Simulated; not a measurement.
## Is CsI (Pm-3m) stable when the ions move?

Wanted: self-consistent phonon frequencies, thermal pressure and a stability verdict for CsI.

Program: an electronic-structure code. Level of theory: DFT PBEsol, scalar-relativistic, plane waves, PAW. Results are calculated unless marked as measured.

## (1) The structure

It takes space group Pm-3m (No. 221, cubic). Conventional cell: a = 4.567 Å, b = 4.567 Å, c = 4.567 Å, α = 90.00°, β = 90.00°, γ = 90.00°. Cs has 8 I at 3.95 Å nearest. I has 8 Cs at 3.95 Å nearest. Farther neighbours and most contacts between anions are not listed.

Coordinates:

```cif
data_structure
_symmetry_space_group_name_H-M 'P 1'
_symmetry_Int_Tables_number 1
_cell_length_a 4.5667
_cell_length_b 4.5667
_cell_length_c 4.5667
_cell_angle_alpha 90.000
_cell_angle_beta 90.000
_cell_angle_gamma 90.000
_cell_volume 95.24
loop_
_atom_site_label
_atom_site_type_symbol
_atom_site_fract_x
_atom_site_fract_y
_atom_site_fract_z
_atom_site_occupancy
Cs1 Cs 0.00000 0.00000 0.00000 1
I2 I 0.50000 0.50000 0.50000 1
```

## (2) Probe on a coarse mesh

Before spending time, one coarse run tells the gap and the pressure of the starting cell.

File input.yaml:

```yaml
crystal:
  lattice:
    - [4.5667, 0.0, 0.0]
    - [0.0, 4.5667, 0.0]
    - [0.0, 0.0, 4.5667]
  atoms:
    - { symbol: Cs, position: [0.0, 0.0, 0.0] }
    - { symbol: I, position: [0.5, 0.5, 0.5] }
kpoints:
  mp_grid: { grid: [4, 4, 4] }
hamiltonian:
  xc: pbesol
scf:
  occupations: { method: gaussian, width: 0.1 }
output:
  forces: true
  stress: true
  eigenvalues: true
```

The run is started by

```bash
$ dft run input.yaml --threads 18 --pin off --max-ram 92160MiB --backend cuda --events-out ev --progress --plain --runs-dir out --max-vram 78GiB
```

Numbers of over 12 decimals in the logs are rounded to 6 here.

Log:

```text
Engine: dft, aarch64-unknown-linux-gnu
Pseudopotentials: kind: paw
Pseudopotential: Cs, paw, valence charge 9, recommended cutoff 420 eV (normal), Cs.paw
Pseudopotential: I, paw, valence charge 17, recommended cutoff 420 eV (normal), I.paw
Functional definition: PBEsol
  exchange = pbesol_x
  correlation = pbesol_c
device memory: the entry about to start is reckoned to put 0.8 GiB on a device that reports 179.5 GiB free (of which the cap on the GPU budget leaves the run 78.0 GiB)
GPU FFT provider: cuFFT
GPU libraries: cuBLAS 13.8.1, cuFFT 12.4.0, cuSOLVER 12.3.2
GPU matrix products: emulated (plane waves: as basis.precision tells), large ones in fixed point in workspaces of 1.00 GiB
Crystal: 2 atoms, lattice volume = 95.237 Å³
Basis set: ecut = 420 eV, 1863 PW (Γ), exchange–correlation on 64×64×64 points (8 copies of the dense FFT grid, shifted against one another)
Bands: 17, of which v1, the nominal top of the filled ones, is band 13 counted from 1 (12 counted from 0)
Symmetry: 48 space group operations
Space group: Pm-3m (ITA 221), of the structure as read, at distance tolerance 4.6e-5 Å
k-points: 10 of 64
Non-local potential: Cs, projectors of the file, l = 0: 3, l = 1: 2, l = 2: 2, l = 3: 2
Non-local potential: I, projectors of the file, l = 0: 2, l = 1: 2, l = 2: 2, l = 3: 2
PAW form: soft (Blöchl's): semilocal exchange-correlation on the pseudo side does not see the compensation charge
PAW frozen core: Cs, regenerated for the run's functional, and the local potential with it (the file was generated under x = pbe(κ = 0.804, μ = 0.219515), c = pbe(β = 0.066725))
PAW frozen core: I, regenerated for the run's functional, and the local potential with it (the file was generated under x = pbe(κ = 0.804, μ = 0.219515), c = pbe(β = 0.066725))
PAW one-centre angular grid: Cs, 194 points (default); XC on 64 Gauss nodes
PAW one-centre angular grid: I, 590 points (default); XC on 64 Gauss nodes
Initial density: superposition of atomic densities (neutral atoms: chi_scale 0, normalization atom), corrected by the library's trained network
Initial wavefunctions: pseudopotential atomic-orbital guess
GPU buffer pool allocated for 32768 grid points (all kernels)
GPU transforms: local potential and band sums: pruned to the plane-wave sphere, on 32×32×32
Functional: x = pbesol(κ = 0.804, μ = 0.123457), c = pbesol(β = 0.046)
SCF iter   1: F=—  HF=-13021.163623 eV  |F-HF|=—  |Δ(HF+E_count)|=         —  Δρ=1.60e-3  dr2=2.92e-3  ethr=1.77e-3  ⟨swp⟩=7.4  Hψ=969  notcnv=0
preconditioner: auto → Resta (q_TF=auto, 2.197 Å⁻¹)  ε∞=2.7  [insulator: Δε(μ)=3.706 eV  Ē_g=10.765 eV  σ=0.100 eV  W_gap=1.00  n_scr=18 (ndim 8)  ℏωp=14.2 eV  f_vac=0.025  D(μ)=0.00/eV (n_scr^D=0)  ε∞_Penn≈2.7]
SCF iter   2: F=—  HF=-13021.163893 eV  |F-HF|=—  |Δ(HF+E_count)|=   2.70e-4  Δρ=8.27e-4  dr2=6.65e-4  ethr=1.12e-5  ⟨swp⟩=2.7  Hψ=388  notcnv=0
SCF iter   3: F=—  HF=-13021.164339 eV  |F-HF|=—  |Δ(HF+E_count)|=   4.45e-4  Δρ=2.36e-4  dr2=6.14e-5  ethr=2.56e-6  ⟨swp⟩=2.0  Hψ=204  notcnv=0
SCF iter   4: F=—  HF=-13021.164493 eV  |F-HF|=—  |Δ(HF+E_count)|=   1.55e-4  Δρ=3.26e-5  dr2=8.93e-7  ethr=2.36e-7  ⟨swp⟩=2.0  Hψ=240  notcnv=0
iter 5 did not close the SCF: its close was put off for the readings that it lacked (scf_convergence_deferred on its scf_iter line)
SCF iter   5: F=-13021.164495 eV  HF=-13021.164495 eV  |F-HF|=7.07e-8  |Δ(HF+E_count)|=   1.84e-6  Δρ=5.38e-6  dr2=3.03e-8  ethr=3.44e-9  ⟨swp⟩=2.2  Hψ=260  notcnv=0
SCF iter   6: F=-13021.164495 eV  HF=-13021.164495 eV  |F-HF|=9.33e-10  |Δ(HF+E_count)|=   8.07e-8  Δρ=8.84e-7  dr2=9.75e-10  ethr=1.17e-10  ⟨swp⟩=5.0  Hψ=916  notcnv=0
SCF 1 converged in 6 iterations: F = -13021.164495 eV  dr2 = 9.75e-10
  greatest PAW one-centre occupation: 0.999 electrons in one spin orbital (limit 2), on the I atom at site 1 (counted from 0), in its partial waves of l = 2
SCF converged after 6 iterations
Free energy (F): -13021.164495 eV
Harris-Foulkes:  -13021.164495 eV  (|F-HF|=9.33e-10)
Internal energy: -13021.164495 eV  (E = F + TS)
E sigma→0 (E₀):  -13021.164495 eV
Fermi energy:    5.724836 eV
--- Per-component energies (eV) ---
  E_band       = -436.962753
  E_kinetic    = 331.853566
  E_local      = -2450.300281  (includes V_loc(G=0)·N_el)
  E_nonlocal   = -57.108182
  E_hartree    = 1216.876329
  E_xc         = -300.249659
  E_vxc        = -255.109527  (∫ρ·V_xc dr)
  E_paw        = -9720.802491  (= ΣΔE_a)
  E_vpaw       = -440.049866  (= ΣTr[D̂ρ^β])
  E_aug_tail   = 0.000027  (compensation charges beyond the density's cutoff)
  E_ewald      = -2041.990108
  E_core_change = 0.556302  (= ΣΔE_core)
  E_smearing   = -0.000000  (= −TS)
  E_closure    = 0.000000  (closes the sum)
  Σ components = -13021.164495   (vs F -13021.164495, Δ=0.00e0)
--- Forces (eV/Å), atoms counted from 1 ---
  atom   1  Cs     0.00000000    -0.00000000     0.00000000
  atom   2  I      0.00000000     0.00000000     0.00000000
  max |Σ_I F_I| component: 1.01e-25 eV/Å
--- Stress (GPa, compression-positive) ---
       -0.436850       0.000000       0.000000
        0.000000      -0.436850       0.000000
        0.000000       0.000000      -0.436850
  P = ⅓ Tr σ = -0.4368 GPa (-4.368 kbar)
--- Band table (eV; the first three rows and the last of 10) ---
  k-point 0: bands = [... 9 lower, -3.1627, 3.7790, 3.7790, 3.7790, 7.5803, 7.9633, 7.9633, 11.6315]
  k-point 1: bands = [... 9 lower, -3.1301, 2.9048, 3.7035, 3.7035, 8.3292, 8.7192, 9.2238, 11.4928]
  k-point 2: bands = [... 9 lower, -3.0967, 2.2747, 3.6245, 3.6245, 8.9948, 10.2167, 10.4938, 10.5168]
  k-point 9: bands = [... 9 lower, -3.4208, 2.5401, 2.5401, 2.5401, 10.9343, 10.9343, 10.9343, 11.6892]
```

Run time: 0.79 s. Hardware: 1 × NVIDIA GB200 with 18 threads of Arm Neoverse V2, shared host; peak memory 1.1 GiB.

Reading the cycles: dr2 is the Hartree energy of the density residual (eV), the measure of convergence; HF is the Harris–Foulkes estimate of the energy, which meets the free energy F at convergence.

A gap read on the k-mesh alone can miss the band edges.

This step gave:

| Quantity | Value |
| --- | --- |
| pressure | -0.4368 GPa |
| gap on the k-mesh | 3.714 eV |
| volume per atom | 47.62 Å³/atom |

The start is under -0.44 GPa at this level and looks like an insulator or semiconductor on this mesh.

## (3) Finding the static equilibrium

Phonons are second derivatives about a minimum, so cell and atoms are relaxed first, inside the symmetry of the start.

input.yaml, the sections that differ from step 2:

```yaml
kpoints:
  mp_grid: { grid: [6, 6, 6] }
scf:
  occupations: { method: gaussian, width: 0.02 }
relax:
  adjacent_minimum: "off"
  f_tol: 0.005
  max_steps: 80
  cell: { stress_tol: 0.05 }
# crystal, hamiltonian, output: as in step 2
```

Log:

```text
[...]
Crystal: 2 atoms, lattice volume = 95.237 Å³
Basis set: ecut = 420 eV, 1863 PW (Γ), exchange–correlation on 64×64×64 points (8 copies of the dense FFT grid, shifted against one another)
Bands: 17, of which v1, the nominal top of the filled ones, is band 13 counted from 1 (12 counted from 0)
Symmetry: 48 space group operations
[...]
k-points: 20 of 216
[...]
SCF iter   1: F=—  HF=-13021.167159 eV  |F-HF|=—  |Δ(HF+E_count)|=         —  Δρ=1.47e-3  dr2=2.39e-3  ethr=1.77e-3  ⟨swp⟩=6.8  Hψ=1980  notcnv=0
[...]
SCF iter   2: F=—  HF=-13021.166939 eV  |F-HF|=—  |Δ(HF+E_count)|=   2.19e-4  Δρ=9.47e-4  dr2=1.06e-3  ethr=9.19e-6  ⟨swp⟩=2.4  Hψ=812  notcnv=0
[...]
SCF iter   6: F=-13021.167412 eV  HF=-13021.167412 eV  |F-HF|=1.06e-8  |Δ(HF+E_count)|=   6.04e-7  Δρ=1.92e-6  dr2=5.32e-9  ethr=3.85e-10  ⟨swp⟩=8.2  Hψ=1932  notcnv=0
SCF 1 converged in 6 iterations: F = -13021.167412 eV  dr2 = 5.32e-9
[...]
relax step   1: F+E_penalty+E_count = -13021.16741202 eV  Δ(F+E_penalty+E_count) = +0.000e0 eV  max|allowed force component| = 7.755e-25 eV/Å  Δτ_max = 0.0000 Å  P = -0.455 GPa  Ω = 95.237 Å³  (6 SCF iters, dr2 threshold 1.00e-7 eV, accepted)
[...]
Crystal: 2 atoms, lattice volume = 94.020 Å³
Basis set: ecut = 420 eV, 1839 PW (Γ), exchange–correlation on 64×64×64 points (8 copies of the dense FFT grid, shifted against one another)
[...]
iter 1 solved again at ethr=1.31e-6 eV; its pass at ethr=3.10e-3 eV (dr2=3.41e-4 eV) is discarded
[...]
SCF iter   2: F=—  HF=-13021.170363 eV  |F-HF|=—  |Δ(HF+E_count)|=   1.02e-4  Δρ=1.41e-4  dr2=5.64e-5  ethr=1.31e-6  ⟨swp⟩=2.0  Hψ=406  notcnv=0
[...]
SCF iter   5: F=-13021.170419 eV  HF=-13021.170419 eV  |F-HF|=7.65e-9  |Δ(HF+E_count)|=   1.46e-8  Δρ=2.65e-6  dr2=5.32e-9  ethr=7.69e-10  ⟨swp⟩=6.0  Hψ=1734  notcnv=0
SCF 2 converged in 5 iterations: F = -13021.170419 eV  dr2 = 5.32e-9
relax step   2: F+E_penalty+E_count = -13021.17041949 eV  Δ(F+E_penalty+E_count) = -3.007e-3 eV  max|allowed force component| = 1.120e-25 eV/Å  Δτ_max = 0.0000 Å  P = -0.317 GPa  Ω = 94.020 Å³  energy of the carried Pulay correction = +6.756e-5 eV  (5 SCF iters, dr2 threshold 2.00e-7 eV, accepted)
[...]
Crystal: 2 atoms, lattice volume = 91.327 Å³
[...]
SCF iter   5: F=-13021.173060 eV  HF=-13021.173060 eV  |F-HF|=2.22e-8  |Δ(HF+E_count)|=   9.24e-8  Δρ=3.91e-6  dr2=1.04e-8  ethr=7.69e-10  ⟨swp⟩=7.0  Hψ=1821  notcnv=0
SCF 3 converged in 5 iterations: F = -13021.173060 eV  dr2 = 1.04e-8
relax step   3: F+E_penalty+E_count = -13021.17306030 eV  Δ(F+E_penalty+E_count) = -2.641e-3 eV  max|allowed force component| = 5.385e-26 eV/Å  Δτ_max = 0.0000 Å  P = +0.032 GPa  Ω = 91.327 Å³  energy of the carried Pulay correction = +2.201e-4 eV  (5 SCF iters, dr2 threshold 2.00e-7 eV, accepted)
[...]
SCF iter   1: F=—  HF=-13021.172751 eV  |F-HF|=—  |Δ(HF+E_count)|=         —  Δρ=2.21e-5  dr2=8.43e-8  ethr=5.43e-7  ⟨swp⟩=3.0  Hψ=2874  notcnv=0
eigensolver tolerance schedule: the retry pair's looser diagonalisation over-reported the residual by 1674.91 of it (diagonalisation noise at 0.42 of the residual, at the tolerance the schedule requests for it); recorded, not acted on — ethr = c·dr2/N_el stays at c = 1.0e-1
[...]
SCF iter   2: F=—  HF=-13021.172829 eV  |F-HF|=—  |Δ(HF+E_count)|=   7.74e-5  Δρ=1.08e-5  dr2=2.31e-8  ethr=3.24e-10  ⟨swp⟩=3.0  Hψ=712  notcnv=0
[...]
SCF iter   5: F=-13021.172829 eV  HF=-13021.172829 eV  |F-HF|=9.09e-12  |Δ(HF+E_count)|=  1.78e-10  Δρ=6.73e-8  dr2=4.72e-12  ethr=1.00e-12  ⟨swp⟩=6.5  Hψ=2156  notcnv=0
SCF 4 converged in 5 iterations: F = -13021.172829 eV  dr2 = 4.72e-12
relax step   4: F+E_penalty+E_count = -13021.17282871 eV  Δ(F+E_penalty+E_count) = +2.316e-4 eV  max|allowed force component| = 2.054e-29 eV/Å  Δτ_max = 0.0000 Å  P = +0.032 GPa  Ω = 91.327 Å³  stress off target by 3.25e-2 GPa  SCF on the basis re-selected at this cell (its energy is not comparable with the rows above)  (5 SCF iters)
basis re-selected at this cell: Δ(F+E_penalty+E_count) = +2.316e-4 eV, ΔP = +0.001 GPa vs the last step (what re-selecting the basis moved, of the pressure what is left beyond the Pulay correction that the steps carried, after the strain that the cell walked since its last selection, with what the two solves' SCF thresholds leave and, on support functions, any second-order correction that the steps lacked; it is no m [...]
SCF converged after 5 iterations
Free energy (F): -13021.172829 eV
[...]
Internal energy: -13021.172829 eV  (E = F + TS)
E sigma→0 (E₀):  -13021.172829 eV
Fermi energy:    6.179258 eV
[...]
--- Stress (GPa, compression-positive) ---
        0.032494       0.000000      -0.000000
        0.000000       0.032494       0.000000
       -0.000000       0.000000       0.032494
  P = ⅓ Tr σ = 0.0325 GPa (0.325 kbar)
--- Band table (eV; the first three rows and the last of 20) ---
  k-point 0: bands = [... 9 lower, -2.7174, 4.1737, 4.1737, 4.1737, 8.1062, 8.2805, 8.2805, 12.1103]
  k-point 1: bands = [... 9 lower, -2.6982, 3.6500, 4.1285, 4.1285, 8.4523, 8.6797, 8.9774, 12.0003]
  k-point 2: bands = [... 9 lower, -2.6590, 2.8754, 4.0350, 4.0350, 8.9305, 9.8981, 10.3815, 11.6318]
  k-point 19: bands = [... 9 lower, -3.0066, 2.8188, 2.8188, 2.8188, 11.4603, 11.4603, 11.4603, 12.2780]
--- Relaxed structure (3 steps of the walk, 3 accepted, 1 SCFs on fresh bases) ---
  F+E_penalty+E_count = -13021.17282871 eV   max|allowed force component| = 2.054e-29 eV/Å   (the final SCF, on the basis selected at the relaxed cell)
  cell:  # Å, volume = 91.3267 Å³
    - [4.503317, 0, 0]
    - [0, 4.503317, 0.0]
    - [0, 0.0, 4.503317]
  atoms:
    - { symbol: Cs, position: [0, 0, 0] }
    - { symbol: I, position: [0.5, 0.5, 0.5] }
```

Wall time 2.6 s (1 × NVIDIA GB200 with 18 threads); peak memory 1.1 GiB.

Relaxation path:

| step | energy less that of the first step (eV) | largest force component (eV/Å) | pressure (GPa) | volume (Å³) |
| --- | --- | --- | --- | --- |
| 1 | 0.0000 | 0.0000 | -0.45 | 95.24 |
| 2 | -0.0030 | 0.0000 | -0.32 | 94.02 |
| 3 | -0.0056 | 0.0000 | 0.03 | 91.33 |
| 4* | -0.0054 | 0.0000 | 0.03 | 91.33 |

Relaxation steps marked * repeat the geometry before them on a plane-wave basis chosen anew for their cell, so energy and pressure can jump there.

Forces are held to the 48 operations that the run works with; a distortion that breaks them can't arise in this run.

| conventional cell, symmetrised | before | after | change |
| --- | --- | --- | --- |
| a (Å) | 4.567 | 4.503 | -1.4 % |
| b (Å) | 4.567 | 4.503 | -1.4 % |
| c (Å) | 4.567 | 4.503 | -1.4 % |
| volume (Å³/atom) | 47.62 | 45.66 | -4.1 % |

Final coordinates:

```cif
data_structure
_symmetry_space_group_name_H-M 'P 1'
_symmetry_Int_Tables_number 1
_cell_length_a 4.5033
_cell_length_b 4.5033
_cell_length_c 4.5033
_cell_angle_alpha 90.000
_cell_angle_beta 90.000
_cell_angle_gamma 90.000
_cell_volume 91.33
loop_
_atom_site_label
_atom_site_type_symbol
_atom_site_fract_x
_atom_site_fract_y
_atom_site_fract_z
_atom_site_occupancy
Cs1 Cs 0.00000 0.00000 0.00000 1
I2 I 0.50000 0.50000 0.50000 1
```

Numbers from this step:

| Property | Result |
| --- | --- |
| pressure | 0.03249 GPa |
| gap on the k-mesh | 3.854 eV |
| volume per atom | 45.66 Å³/atom |

The relaxation ends with a pressure of 0.03 GPa.

## (4) Relaxing to small residual forces and stress

The thresholds are tightened for a last relaxation ahead of the phonons, and where mesh or smearing change with them the cell follows.

input.yaml, the sections that differ from step 3:

```yaml
crystal:
  lattice:
    - [4.5033174182, 0.0, 0.0]
    - [0.0, 4.5033174182, 0.0]
    - [0.0, 0.0, 4.5033174182]
  atoms:
    - { symbol: Cs, position: [0.0, 0.0, 0.0] }
    - { symbol: I, position: [0.5, 0.5, 0.5] }
scf:
  occupations: { method: fixed }
relax:
  adjacent_minimum: "off"
  f_tol: 0.001
  max_steps: 60
  cell: { stress_tol: 0.01 }
# kpoints, hamiltonian, output: as in step 3
```

Log:

```text
[...]
Crystal: 2 atoms, lattice volume = 91.327 Å³
Basis set: ecut = 420 eV, 1791 PW (Γ), exchange–correlation on 64×64×64 points (8 copies of the dense FFT grid, shifted against one another)
Bands: 17, of which v1, the nominal top of the filled ones, is band 13 counted from 1 (12 counted from 0)
Symmetry: 48 space group operations
[...]
k-point 19: bands = [... 9 lower, -3.0317, 2.8016, 2.8016, 2.8016, 11.4279, 11.4279, 11.4279, 12.2418]
--- Relaxed structure (3 steps of the walk, 3 accepted, 1 SCFs on fresh bases) ---
[...]
cell:  # Å, volume = 91.5569 Å³
    - [4.507099, 0, 0]
    - [0, 4.507099, 0]
    - [0.0, 0, 4.507099]
  atoms:
    - { symbol: Cs, position: [0, 0, 0] }
    - { symbol: I, position: [0.5, 0.5, 0.5] }
[key lines of the parts left out:]
SCF converged after 5 iterations
Free energy (F): -13021.172855 eV
Fermi energy:    4.228309 eV
P = ⅓ Tr σ = 0.0000 GPa (0.000 kbar)
```

Run time: 2.2 s. Hardware: 1 × NVIDIA GB200 with 18 threads; peak memory 1.1 GiB.

Little changed from the start: no atom moved by 0.005 Å and no cell edge by 0.1 %.

Numbers from this step:

* pressure: 1.50e-5 GPa
* gap on the k-mesh: 3.845 eV
* volume per atom: 45.78 Å³/atom

The residual pressure is 1.5e-5 GPa, small enough for phonons.

## (5) A faulty attempt

This input was changed on purpose, to see how the program answers.

File input.yaml:

```yaml
crystal:
  lattice:
    - [4.507098915, 0.0, 0.0]
    - [0.0, 4.507098915, 0.0]
    - [0.0, 0.0, 4.507098915]
  atoms:
    - { symbol: Cs, position: [0.0, 0.0, 0.0] }
    - { symbol: I, position: [0.5, 0.5, 0.5] }
kpoints:
  mp_grid: { grid: [4, 4, 4] }
hamiltonian:
  xc: pbesol
scf:
  occupations: { method: fixed }
  max_iter: 50
output:
  eigenvalues: true
phonons:
  supercell: [2, 2, 2]
  dielectric: false
  self_consistent: { temperatures: [] }
```

Log:

```text
Error: YAML parse error: error: line 21 column 36: phonons.self_consistent.temperatures: must list at least one temperature in K, e.g. [100, 200, 300]
  --> <input>:21:36
   |
19 |   supercell: [2, 2, 2]
20 |   dielectric: false
21 |   self_consistent: { temperatures: [] }
   |                                    ^ phonons.self_consistent.temperatures: must list at least one temperature in K, e.g. [100, 200, 300]
```

It took 0.02 s on 18 threads; peak memory 0.018 GiB.

The input was rejected at the start.

The program's message: “Error: YAML parse error: error: line 21 column 36: phonons.self_consistent.temperatures: must list at least one temperature in K, e.g. [100, 200, 300]
  --> <input>:21:36
   |
19 |   supercell: [2, 2, …”

The fault put into the input: no temperature.

[end of part 1 of 2]

[Logs are printed without paths, hosts, clocks, repeated set-up lines and the standing remarks that a program may print on its own settings, such as how far it seeks lower states.]

[Hosts, paths, dates, database ids (printed as entryN), source tags and the programs' standing remarks are cut or masked in the printed files.]

[A step with changed settings may run another functional than the one named; its input shows which.]
